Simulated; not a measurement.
# Angle-resolved view of bilayer T-PtS2, part 4 of 4

Wanted: the bands by layer, the work function or ionisation potential, and valence spectra of bilayer T-PtS2. Spin–orbit coupling is left out of the bands unless a step names it.

DFT, PBEsol, plane-wave PAW, default files, scalar-relativistic.

So far, gap on the k-mesh (eV): step 2 (relaxing the atoms) 0.958; step 3 (bands by layer) 0.653; step 4 (field of 0.05 V/Å) 0.652; step 5 (field of 0.1 V/Å) 0.652; step 6 (field of 0.2 V/Å) 0.652.

### Step 7. Field of 0.3 V/Å (continued)

Electronic bands along the path, in eV, zero at the valence-band maximum; v1 is the highest filled band, c1 the lowest empty one:

| point | v4 | v3 | v2 | v1 | c1 | c2 | c3 | c4 |
| --- | --- | --- | --- | --- | --- | --- | --- | --- |
| K | -2.13 | -2.12 | -1.68 | -1.63 | 0.73 | 0.79 | 1.99 | 2.01 |
| halfway | -1.64 | -1.45 | -1.38 | -0.78 | 0.75 | 1.17 | 1.29 | 2.08 |
| Γ | -1.73 | -1.29 | -1.29 | -0.19 | 1.76 | 1.76 | 2.55 | 2.55 |
| halfway | -1.68 | -1.37 | -1.26 | -0.74 | 0.65 | 1.25 | 1.64 | 2.20 |
| M | -2.98 | -2.85 | -2.67 | -1.66 | 1.44 | 1.48 | 2.11 | 2.48 |
| halfway | -2.62 | -2.24 | -1.90 | -1.46 | 1.12 | 1.30 | 1.53 | 2.32 |
| K | -2.13 | -2.12 | -1.68 | -1.63 | 0.73 | 0.79 | 1.99 | 2.01 |

Side by side:

| quantity | this run | base run | difference |
| --- | --- | --- | --- |
| gap on the path (eV) | 0.5493 | 0.538 | 0.0113 |
| gap on the k-mesh (eV) | 0.65117 | 0.65250 | -0.00133 |

For the gap on the k-mesh, step 4 gave 0.652 eV; this run, with field along the normal (V/Å) 0.3, gives 0.651 eV.

### Step 8. Field of 0.4 V/Å

A field of 0.4 V/Å is put across the sheets, as a gate would, with the atoms held; the dipole correction keeps the images out.

input.yaml

```yaml
crystal:
  lattice:
    - [3.5432000002, 0.0, 0.0]
    - [-1.7716000001, 3.0685012108, 0.0]
    - [0.0, 0.0, 22.3264152]
  atoms:
    - { symbol: S, position: [0.3333333333, 0.6666666667, 0.6536181577] }
    - { symbol: Pt, position: [0.0, 0.0, 0.5988267342] }
    - { symbol: S, position: [0.6666666667, 0.3333333333, 0.5456447219] }
    - { symbol: S, position: [0.3333333333, 0.6666666667, 0.4543552781] }
    - { symbol: Pt, position: [0.0, 0.0, 0.4011732658] }
    - { symbol: S, position: [0.6666666667, 0.3333333333, 0.3463818423] }
kpoints:
  mp_grid: { grid: [12, 12, 1] }
  band_path:
    path:
      - [0.3333333333333, 0.3333333333333, 0.0]
      - [0.0, 0.0, 0.0]
      - [0.5, 0.0, 0.0]
      - [0.3333333333333, 0.3333333333333, 0.0]
    npoints: 16
scf:
  occupations: { method: fermi_dirac, width: 0.02 }
  n_extra_bands: 8
hamiltonian:
  xc: pbesol
  pseudopotentials: { kind: paw }
output:
  forces: true
  write_potential: true
  volumetric_format: []
  fatbands: true
efield:
  axis: 3
  dipole_correction: true
  amplitude: 0.4
```

Started as:

```
dft run input.yaml --threads 4 --pin off --max-ram 11264MiB --backend cpu --events-out ev --progress --plain --runs-dir out
```

Numbers of over 12 decimals in the logs are rounded to 6 here.

The program printed:

```text
[...]
Crystal: 6 atoms, lattice volume = 242.740 Å³
Basis set: ecut = 420 eV, 4689 PW (Γ), exchange–correlation on 48×48×300 points (8 copies of the dense FFT grid, shifted against one another)
Bands: 38, of which v1, the nominal top of the filled ones, is band 30 counted from 1 (29 counted from 0)
Symmetry: 6 space group operations
k-points: 19 of 144 (time reversal used)
[...]
SCF iter   1: F=—  HF=-28312.297228 eV  |F-HF|=—  |Δ(HF+E_count)|=         —  Δρ=6.93e-2  dr2=1.31e1  ethr=3.10e-3  p=0.226 e·Å  D=1.69e-1 V/Å  ΔV_dip=-3.76 eV  dr2_dipole=7.79e-3  V_vac-E_F(+/−)=6.64/2.62 eV  ⟨swp⟩=10.8  Hψ=3950  notcnv=0
[...]
SCF iter  11: F=-28309.699654 eV  HF=-28309.699654 eV  |F-HF|=4.97e-9  |Δ(HF+E_count)|=   3.05e-7  Δρ=3.07e-6  dr2=5.10e-8  ethr=1.67e-10  p=0.208 e·Å  D=1.55e-1 V/Å  ΔV_dip=-3.45 eV  dr2_dipole=4.53e-9  V_vac-E_F(+/−)=7.08/2.76 eV  ⟨swp⟩=22.4  Hψ=6869  notcnv=0
SCF 1 converged in 11 iterations: F = -28309.699654 eV  dr2 = 5.10e-8
[...]
SCF converged after 11 iterations
Free energy (F): -28309.699654 eV
[...]
Internal energy: -28309.699654 eV  (E = F + TS)
E sigma→0 (E₀):  -28309.699654 eV
Fermi energy:    2.389497 eV
Dipole field:    D = 0.154632 V/Å  (p = 0.207433 e·Å, saw-weighted, corrected)
Work function:   not extracted (applied field tilts the vacuum); planar V_es + V_field profile in the machine report
[...]
--- Forces (eV/Å), atoms counted from 1 ---
  atom   1  S     -0.00000000    -0.00000000     0.06683018
  atom   2  Pt     0.00000000     0.00000000     0.12589535
  atom   3  S      0.00000000     0.00000000     0.08527870
  atom   4  S     -0.00000000    -0.00000000    -0.05164955
  atom   5  Pt    -0.00000000    -0.00000000    -0.15155725
  atom   6  S      0.00000000     0.00000000    -0.07480997
  max |Σ_I F_I| component: 1.25e-5 eV/Å
--- Band table (eV; the first three rows and the last of 19) ---
  k-point 0: bands = [... 26 lower, 0.3444, 0.7820, 0.7820, 1.8799, 3.8317, 3.8317, 4.6223, 4.6223, ... 4 higher]
  k-point 1: bands = [... 26 lower, 0.5745, 0.8244, 0.8977, 2.0724, 3.4931, 3.6848, 4.1807, 4.5382, ... 4 higher]
  k-point 2: bands = [... 26 lower, 0.6267, 0.8626, 0.9601, 1.7328, 3.2901, 3.4298, 3.5163, 4.3565, ... 4 higher]
  k-point 18: bands = [... 26 lower, -0.0600, -0.0481, 0.3854, 0.4571, 2.7973, 2.8742, 4.0585, 4.0869, ... 4 higher]
```

The job ended after 20 s (4 threads of Arm Neoverse V1, shared host; peak memory 0.62 GiB; 77 s of CPU time).

This step gave:

```yaml
free_energy: -28309.6997 eV
fermi_energy: 2.389 eV
gap_on_the_k_mesh: 0.6501 eV
gap_on_the_path: 0.5478 eV
least_direct_gap_on_the_path: 1.026 eV
dipole_of_the_cell_along_the_normal: 0.208 e*A
```

Electronic bands along the path, in eV, zero at the valence-band maximum; v1 is the highest filled band, c1 the lowest empty one:

```csv
point,v4,v3,v2,v1,c1,c2,c3,c4
K,-2.13,-2.12,-1.69,-1.61,0.72,0.80,1.99,2.02
halfway,-1.64,-1.46,-1.37,-0.77,0.75,1.17,1.30,2.08
Γ,-1.73,-1.29,-1.29,-0.19,1.76,1.76,2.55,2.55
halfway,-1.68,-1.37,-1.26,-0.74,0.65,1.24,1.64,2.20
M,-2.98,-2.86,-2.67,-1.66,1.44,1.48,2.11,2.48
halfway,-2.62,-2.24,-1.90,-1.46,1.12,1.30,1.53,2.32
K,-2.13,-2.12,-1.69,-1.61,0.72,0.80,1.99,2.02
```

Side by side:

| quantity | this run | base run | difference |
| --- | --- | --- | --- |
| gap on the path (eV) | 0.5478 | 0.538 | 0.00980 |
| gap on the k-mesh (eV) | 0.65015 | 0.65250 | -0.00235 |

For the gap on the k-mesh, step 4 gave 0.652 eV; this run, with field along the normal (V/Å) 0.4, gives 0.650 eV.

### Step 9. Results

```yaml
ionisation_potential: 5.35 eV
electron_affinity_kohn_sham: 4.81 eV
```

In words: The valence top of bilayer T-PtS2 lies 5.35 eV below the vacuum and the lowest empty level 4.81 eV. The gap on the path is indirect, between two points on the line from K to Γ. At 21.2 eV the valence spectrum has its highest listed peaks within 10.8 eV at 1.7 eV (S 3p), 3.2 eV (Pt 5d), 4.6 eV (Pt 5d) and 6.4 eV (Pt 5d). At 1486.7 eV the valence spectrum has its highest listed peaks within 13 eV at 3.3 eV (Pt 5d), 4.6 eV (Pt 5d) and 6.4 eV (Pt 5d). The shell named is the one with most of the intensity, cross sections included, not always the one with most states there. With a field of 0.4 V/Å along the normal, the gap on the path stays within 0.02 eV. The in-plane lattice is the parent's, not this functional's own, and band edges are sensitive to such strain. Where the k-mesh misses a band edge that the path finds, ionisation potential and affinity are moved to the path's edges (step: bands). Spin–orbit coupling is left out, which matters for the heavy atoms here. The affinity uses the Kohn–Sham gap, which is too small, so the true affinity is lower and the true ionisation potential usually higher.

[Logs are printed without paths, hosts, clocks, repeated set-up lines and the standing remarks that a program may print on its own settings, such as how far it seeks lower states.]

[Hosts, paths, dates, database ids (printed as entryN), source tags and the programs' standing remarks are cut or masked in the printed files.]

[Maps of the electrostatic potential energy from the program leave out the sawtooth potential of an applied field or a dipole correction, so their vacuum need not be flat; work functions include it.]
